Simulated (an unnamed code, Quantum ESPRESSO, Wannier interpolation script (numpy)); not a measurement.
## Spin Hall response of IrPt

Aim: the intrinsic spin Hall conductivity of IrPt and its change with filling.

Main program and level: unnamed code; PBE, plane waves, spinors with spin–orbit coupling; Wannier interpolation.

## Step 1: Starting point

The structure is trigonal, space group R-3m (No. 166). The conventional cell has a = 2.785 Å, b = 2.785 Å, c = 13.499 Å, α = 90.00°, β = 90.00°, γ = 120.00°. Ir has 6 Pt at 2.77 Å and 6 Ir at 2.78 Å nearest. Nearest to Pt lie 6 Ir at 2.77 Å and 6 Pt at 2.78 Å. Farther neighbours are not listed.

The cell is taken from the Materials Project. The cell comes from a database of computed structures and need not be a phase that has been made.

## Step 2: The state with spin–orbit coupling

Without spin–orbit coupling the spin Hall conductivity of a non-magnetic crystal vanishes, so the run uses two-component states. It also sets the energy scale for the windows of the Wannier step. A path through the zone is solved too, as a test for the model.

input.yaml

```yaml
crystal:
  lattice:
    - [1.3924249017, 0.8039168918, 4.4996969227]
    - [-1.3924249017, 0.8039168918, 4.4996969227]
    - [0.0, -1.6078337837, 4.4996969227]
  atoms:
    - { symbol: Ir, position: [0.0, 0.0, 0.0] }
    - { symbol: Pt, position: [0.5, 0.5, 0.5] }
kpoints:
  mp_grid: { grid: [9, 9, 9] }
  band_path:
    path:
      - [0.0, 0.0, 0.0]
      - [0.5, 0.5, 0.5]
      - [0.8120536812, 0.1879463188, 0.5]
      - [0.5, -0.1879463188, 0.1879463188]
      - [0.5, 0.0, 0.0]
      - [0.0, 0.0, 0.0]
    npoints: 15
scf:
  occupations: { method: fermi_dirac, width: 0.05 }
  n_extra_bands: 19
  max_iter: 120
  lower_state_search: "off"
hamiltonian:
  xc: pbe
  pseudopotentials: { kind: nc_fr }
magnetization:
  noncollinear: true
  spin_orbit: true
basis:
  ecutwfc: 910.0
output:
  write_bands: true
  eigenvalues: true
checkpoint:
  write: ck
```

Started as:

```
> dft run input.yaml --threads 4 --pin off --max-ram 9216MiB --backend cpu --events-out ev --progress --plain --runs-dir out
```

Numbers of over 12 decimals in the logs are rounded to 6 here.

The log of the run:

```text
Warning: basis.ecutwfc = 910 eV is below the records' recommended 1142.878222 eV, and the density's cutoff is lower with it unless basis.ecutrho_ratio is high enough to keep the records' density cutoff: compare with a run at a higher cutoff
basis.fft_grid_basis auto: the FFT boxes are laid along the combinations [[1, 0, -1], [0, 1, -1], [0, 0, 1]] of the cell's own vectors, 2.785, 2.785 and 4.778 Å long. The dense box has 30×30×48 points. Along the cell's own vectors, as sized, it would have 48×48×48, 2.56 times as many. Of the 12 symmetry operations that the crystal satisfies within crystal.symmetry.tolerance (time reversal apart; of a slab, those that [...]
scf.n_extra_bands = 19 over 35 filled bands (N_el = 35.0): the run solves 54 bands
Engine: dft, aarch64-unknown-linux-gnu
Pseudopotentials: kind: nc_fr
Pseudopotential: Ir, nc_fr, valence charge 17, recommended cutoff 925.187132 eV (normal), Ir.nc_fr.paw (PseudoDojo's, or run here from an input of PseudoDojo's: the run reads no file of this project's for it)
Pseudopotential: Pt, nc_fr, valence charge 18, recommended cutoff 1142.878222 eV (normal), Pt.nc_fr.paw (PseudoDojo's, or run here from an input of PseudoDojo's: the run reads no file of this project's for it)
Functional definition: PBE
  parameter kappa = 0.804
  parameter beta = 0.066725
  exchange = pbe_x(kappa = kappa, mu = beta*pi^2/3)
  correlation = pbe_c(beta = beta)
non-collinear run that drives no moment, with spin-orbit: no starting moment large enough to seed its density (crystal.atoms[].spin), no starting occupations that ask for one, no magnetisation constraint and no magnetic field, so the semilocal B_xc is pinned to zero
Crystal: 2 atoms, lattice volume = 30.222 Å³
Basis set: ecut = 910 eV, 1889 PW (Γ), FFT grids on a1−a3, a2−a3, a3
Bands: 54, of which v1, the nominal top of the filled ones, is band 35 counted from 1 (34 counted from 0)
Symmetry: 12 space group operations + 12 with time reversal
Magnetic group: BNS 166.98 (UNI 1328), of the structure as read, at distance tolerance 3.1e-5 Å
k-points: 85 of 729
Projection manifold: j_resolved (fully-relativistic pseudo-atomic orbitals)
Non-local potential: Ir, projectors of the file, l = 0: 2, l = 1: 4, l = 2: 4, l = 3: 4
Non-local potential: Pt, projectors of the file, l = 0: 2, l = 1: 4, l = 2: 4, l = 3: 4
Initial density: superposition of atomic densities (chi_scale 0.1, normalization cell, long waves kept (reshape's long-wave potential 0.00 eV rms))
Initial wavefunctions: pseudopotential atomic-orbital guess
Functional: x = pbe(κ = 0.804, μ = 0.219515), c = pbe(β = 0.066725)
SCF iter   1: F=—  HF=-6700.763576 eV  |F-HF|=—  |Δ(HF+E_count)|=         —  Δρ=1.81e-1  dr2=2.15e1  dr2_m=0.00e0 (ungated)  ethr=3.10e-3  |M|=0.00e0 ∫|m|=0.00e0 μB  |m|>n=0.0e0 m-floor=0.0e0 τ_xc=0.0e0  β_m=0.30  ⟨swp⟩=9.9  Hψ=14650  notcnv=0  defer=42
preconditioner: auto → Kerker (q_TF=auto, 2.796 Å⁻¹)  [metal: Δε(μ)=0.016 eV  Ē_g=14.649 eV  σ=0.050 eV  W_gap=0.08  n_scr=16 (ndim 8)  ℏωp=29.4 eV  f_vac=0.000  D(μ)=2.72/eV (n_scr^D=28)]
spin=Noncollinear: Kerker preconditioning applied to the charge; magnetization (m_x, m_y, m_z) channels mix plain (no charge-response kernel on spin).
SCF iter   2: F=—  HF=-6698.742850 eV  |F-HF|=—  |Δ(HF+E_count)|=    2.02e0  Δρ=5.34e-2  dr2=1.12e0  dr2_m=0.00e0 (ungated)  ethr=3.10e-3  |M|=0.00e0 ∫|m|=0.00e0 μB  |m|>n=0.0e0 m-floor=0.0e0 τ_xc=0.0e0  β_m=0.34  ⟨swp⟩=3.6  Hψ=4280  notcnv=0  defer=920
SCF iter   3: F=—  HF=-6698.587665 eV  |F-HF|=—  |Δ(HF+E_count)|=   1.55e-1  Δρ=3.08e-2  dr2=2.23e-1  dr2_m=0.00e0 (ungated)  ethr=3.10e-3  |M|=0.00e0 ∫|m|=0.00e0 μB  |m|>n=0.0e0 m-floor=0.0e0 τ_xc=0.0e0  β_m=0.60  ⟨swp⟩=1.9  Hψ=2219  notcnv=0  defer=920
SCF iter   4: F=—  HF=-6698.526717 eV  |F-HF|=—  |Δ(HF+E_count)|=   6.09e-2  Δρ=6.76e-3  dr2=2.22e-2  dr2_m=0.00e0 (ungated)  ethr=6.36e-4  |M|=0.00e0 ∫|m|=0.00e0 μB  |m|>n=0.0e0 m-floor=0.0e0 τ_xc=0.0e0  β_m=0.70  ⟨swp⟩=3.4  Hψ=3989  notcnv=0  defer=914
SCF iter   5: F=—  HF=-6698.524247 eV  |F-HF|=—  |Δ(HF+E_count)|=   2.47e-3  Δρ=1.86e-3  dr2=8.01e-4  dr2_m=0.00e0 (ungated)  ethr=6.34e-5  |M|=0.00e0 ∫|m|=0.00e0 μB  |m|>n=0.0e0 m-floor=0.0e0 τ_xc=0.0e0  β_m=0.75  ⟨swp⟩=1.9  Hψ=2577  notcnv=0  defer=906
SCF iter   6: F=—  HF=-6698.524118 eV  |F-HF|=—  |Δ(HF+E_count)|=   1.29e-4  Δρ=8.71e-4  dr2=7.14e-5  dr2_m=0.00e0 (ungated)  ethr=2.29e-6  |M|=0.00e0 ∫|m|=0.00e0 μB  |m|>n=0.0e0 m-floor=0.0e0 τ_xc=0.0e0  β_m=0.88  ⟨swp⟩=2.4  Hψ=3246  notcnv=0  defer=906
SCF iter   7: F=—  HF=-6698.524181 eV  |F-HF|=—  |Δ(HF+E_count)|=   6.27e-5  Δρ=1.81e-4  dr2=7.81e-6  dr2_m=0.00e0 (ungated)  ethr=2.04e-7  |M|=0.00e0 ∫|m|=0.00e0 μB  |m|>n=0.0e0 m-floor=0.0e0 τ_xc=0.0e0  β_m=0.86  ⟨swp⟩=2.4  Hψ=3358  notcnv=0  defer=906
SCF iter   8: F=—  HF=-6698.524180 eV  |F-HF|=—  |Δ(HF+E_count)|=   1.05e-6  Δρ=4.12e-5  dr2=3.27e-7  dr2_m=0.00e0 (ungated)  ethr=2.23e-8  |M|=0.00e0 ∫|m|=0.00e0 μB  |m|>n=0.0e0 m-floor=0.0e0 τ_xc=0.0e0  β_m=0.93  ⟨swp⟩=2.7  Hψ=3107  notcnv=0  defer=906
SCF iter   9: F=-6698.524180 eV  HF=-6698.524180 eV  |F-HF|=4.36e-8  |Δ(HF+E_count)|=   1.36e-8  Δρ=1.19e-5  dr2=5.03e-8  dr2_m=0.00e0 (ungated)  ethr=2.86e-10  |M|=0.00e0 ∫|m|=0.00e0 μB  |m|>n=0.0e0 m-floor=0.0e0 τ_xc=0.0e0  ⟨swp⟩=10.2  Hψ=11304  notcnv=0
SCF 1 converged in 9 iterations: F = -6698.524180 eV  dr2 = 5.03e-8
NSCF: frozen V_eff on 76 k-points
SCF converged after 9 iterations
Magnetization: |M| = 0.0000 μB,  M = (+0.0000, +0.0000, +0.0000) μB
Absolute magnetization: 0.0000 μB (∫|m|)
  site 0: m = (+0.0000, +0.0000, +0.0000) μB, |m| = 0.0000 μB  (R = 1.14 Å)
  site 1: m = (+0.0000, +0.0000, +0.0000) μB, |m| = 0.0000 μB  (R = 1.14 Å)
Free energy (F): -6698.524180 eV
Harris-Foulkes:  -6698.524180 eV  (|F-HF|=4.36e-8)
Internal energy: -6698.498347 eV  (E = F + TS)
E sigma→0 (E₀):  -6698.511263 eV
Entropy (-TS):   -0.025833 eV (-12.917 meV/atom)
Fermi energy:    23.799786 eV
--- Per-component energies (eV) ---
  E_band       = -247.265846
  E_kinetic    = 1894.266689
  E_local      = -3502.215611  (includes V_loc(G=0)·N_el)
  E_nonlocal   = 367.260303
  E_hartree    = 940.560218
  E_xc         = -1244.861616
  E_vxc        = -887.696772  (∫ρ·V_xc dr)
  E_ewald      = -5153.508329
  E_smearing   = -0.025833  (= −TS)
  E_closure    = 0.000000  (closes the sum)
  Σ components = -6698.524180   (vs F -6698.524180, Δ=0.00e0)
--- Band table (eV; the first three rows and the last of 85) ---
  k-point 0: bands = [... 31 lower, 22.4358, 22.5359, 22.5359, 23.1023, 23.1023, 23.9938, 23.9938, 24.5910, ... 15 higher]
  k-point 1: bands = [... 31 lower, 21.6871, 22.2810, 22.2810, 22.6037, 22.6037, 24.0984, 24.0984, 26.0413, ... 15 higher]
  k-point 2: bands = [... 31 lower, 21.2041, 21.9364, 21.9364, 23.0266, 23.0266, 23.7174, 23.7174, 27.7168, ... 15 higher]
  k-point 84: bands = [... 31 lower, 21.4322, 21.7282, 21.7282, 22.1677, 22.1677, 23.3100, 23.3100, 23.7806, ... 15 higher]
```

Elapsed: 22 s, on 4 threads of Arm Neoverse V2, shared host; peak memory 0.83 GiB; 85 s of CPU time.

This step gave:

```
Fermi energy : 23.80 eV
```

The run, held to time reversal, converged; its Fermi energy lies at 23.80 eV on this program's zero.

The cutoff lies under the one recommended for these potentials, to save time; total energies need not be converged at it.

## Step 3: The Wannier set

Hall sums need up to millions of k-points, far too many to solve directly. Wannier functions carry the Hamiltonian from a coarse mesh to any point. States in the frozen window are kept exactly on the mesh, and the wide outer window gives the s and p orbitals states to project on.

Trial orbitals: Ir 6s, Ir 6p, Ir 5d, Pt 6s, Pt 6p and Pt 5d (36 spinor functions). The windows are counted from the Fermi energy of the run before: outer to 40.7 eV above it, frozen to 3.0 eV.

input.yaml, the sections that differ from step 2:

```yaml
kpoints:
  mp_grid: { grid: [9, 9, 9] }
checkpoint:
  read: ck
  post_process_only: true
output:
  wannier:
    kmesh: [6, 6, 6]
    projections:
      - { species: Ir, l: s, shell: 6 }
      - { species: Ir, l: p, shell: 6 }
      - { species: Ir, l: d, shell: 5 }
      - { species: Pt, l: s, shell: 6 }
      - { species: Pt, l: p, shell: 6 }
      - { species: Pt, l: d, shell: 5 }
    seedname: w
    disentanglement: { window: [13.22, 64.5], frozen_window: [13.22, 26.8] }
# crystal, scf, hamiltonian, magnetization, basis: as in step 2
```

The log of the run:

```text
[...]
Ir: the file doesn't list 6p, so it is added from the neutral free atom
Pt: the file doesn't list 6p, so it is added from the neutral free atom
[...]
Crystal: 2 atoms, lattice volume = 30.222 Å³
Basis set: ecut = 910 eV, 1889 PW (Γ), FFT grids on a1−a3, a2−a3, a3
Bands: 54, of which v1, the nominal top of the filled ones, is band 35 counted from 1 (34 counted from 0)
Symmetry: 12 space group operations + 12 with time reversal
[...]
k-points: 85 of 729
Projection manifold: j_resolved (fully-relativistic pseudo-atomic orbitals)
[...]
Stability of the state it starts from, as read at its close in the noncollinear treatment: not read negative (Ritz values of 1 − χ₀K, real part plus size of imaginary part, from 0.95 to 1.2, by its mixing steps under the symmetry group of the SCF that read it)
[...]
NSCF: frozen V_eff on 85 k-points
SCF 1: post-processed at a frozen density
[...]
WARN: eigensolver did not converge (k=6): 2 band(s) unlocked after 20 sweeps at ethr=2.10e-12 eV (storage-precision floor; scheduled 1.00e-12 eV) (lowest unlocked band 52, counted from 0; max residual 5.44e-6 eV among the unlocked bands, 5.44e-6 eV over every band; other slots of this pass that fall short are told together in one closing line; warning suppressed until the next SCF loop or pass starts)
WARN: eigensolver did not converge in 4 slots of this pass, the one above among them; of largest residual over every band (k=33): 2 band(s) unlocked (lowest unlocked band 52, counted from 0; max residual 1.92e-4 eV among the unlocked bands, 1.92e-4 eV over every band); of lowest unlocked band (k=6): band 52
the Wannier pass solved 34 of the 216 points of its mesh, and has the states at the others by symmetry: states obtained by the crystal's operations at points that were solved too leave a residual of 6.63e-13 eV (read by the count's bands and the next), within 5.56e-6 eV
[...]
post-processed at a frozen density (a non-self-consistent diagonalisation pass)
Frozen density: held to its close (this run's Kohn–Sham map moves it by 1.002 times the closing residual that it is held to, a close tighter than 2.5e-8 e/Å³ being held as that figure; up to 4 times is held)
Magnetization: |M| = 0.0000 μB,  M = (+0.0000, +0.0000, +0.0000) μB
Absolute magnetization: 0.0000 μB (∫|m|)
  site 0: m = (+0.0000, +0.0000, +0.0000) μB, |m| = 0.0000 μB  (R = 1.14 Å)
  site 1: m = (+0.0000, +0.0000, +0.0000) μB, |m| = 0.0000 μB  (R = 1.14 Å)
Free energy (F): -6698.524180 eV
[...]
Internal energy: -6698.498347 eV  (E = F + TS)
E sigma→0 (E₀):  -6698.511263 eV
Entropy (-TS):   -0.025833 eV (-12.917 meV/atom)
Fermi energy:    23.799786 eV
[...]
--- Band table (eV; the first three rows and the last of 85) ---
  k-point 0: bands = [... 31 lower, 22.4358, 22.5359, 22.5359, 23.1023, 23.1023, 23.9938, 23.9938, 24.5910, ... 15 higher]
  k-point 1: bands = [... 31 lower, 21.6871, 22.2810, 22.2810, 22.6037, 22.6037, 24.0984, 24.0984, 26.0413, ... 15 higher]
  k-point 2: bands = [... 31 lower, 21.2041, 21.9364, 21.9364, 23.0266, 23.0266, 23.7174, 23.7174, 27.7168, ... 15 higher]
  k-point 84: bands = [... 31 lower, 21.4322, 21.7282, 21.7282, 22.1677, 22.1677, 23.3100, 23.3100, 23.7806, ... 15 higher]
```

The job ended after 89 s (4 threads; peak memory 2.5 GiB; 5.6 min of CPU time).

The run warns that some states missed the solver's threshold; the test on the path below shows whether that reached the model.

The run wrote the overlaps, projections and energies for the next step.

(Part 1 of 2 ends here.)

[Logs and program files are shortened in this print: banners, set-up blocks, solver, clock and traceback lines can be left out without a mark of their own.]

[Logs are printed without paths, hosts, clocks, repeated set-up lines and the standing remarks that a program may print on its own settings, such as how far it seeks lower states.]

[Hosts, paths, dates, database ids (printed as entryN), source tags and the programs' standing remarks are cut or masked in the printed files.]

[Where a cell is said to come from a database of computed structures, the database is the Materials Project.]

[Lattice constants of own cells that a recipe calls measured were typed without a cited source.]

[This study's Quantum ESPRESSO runs used version 7.5.]
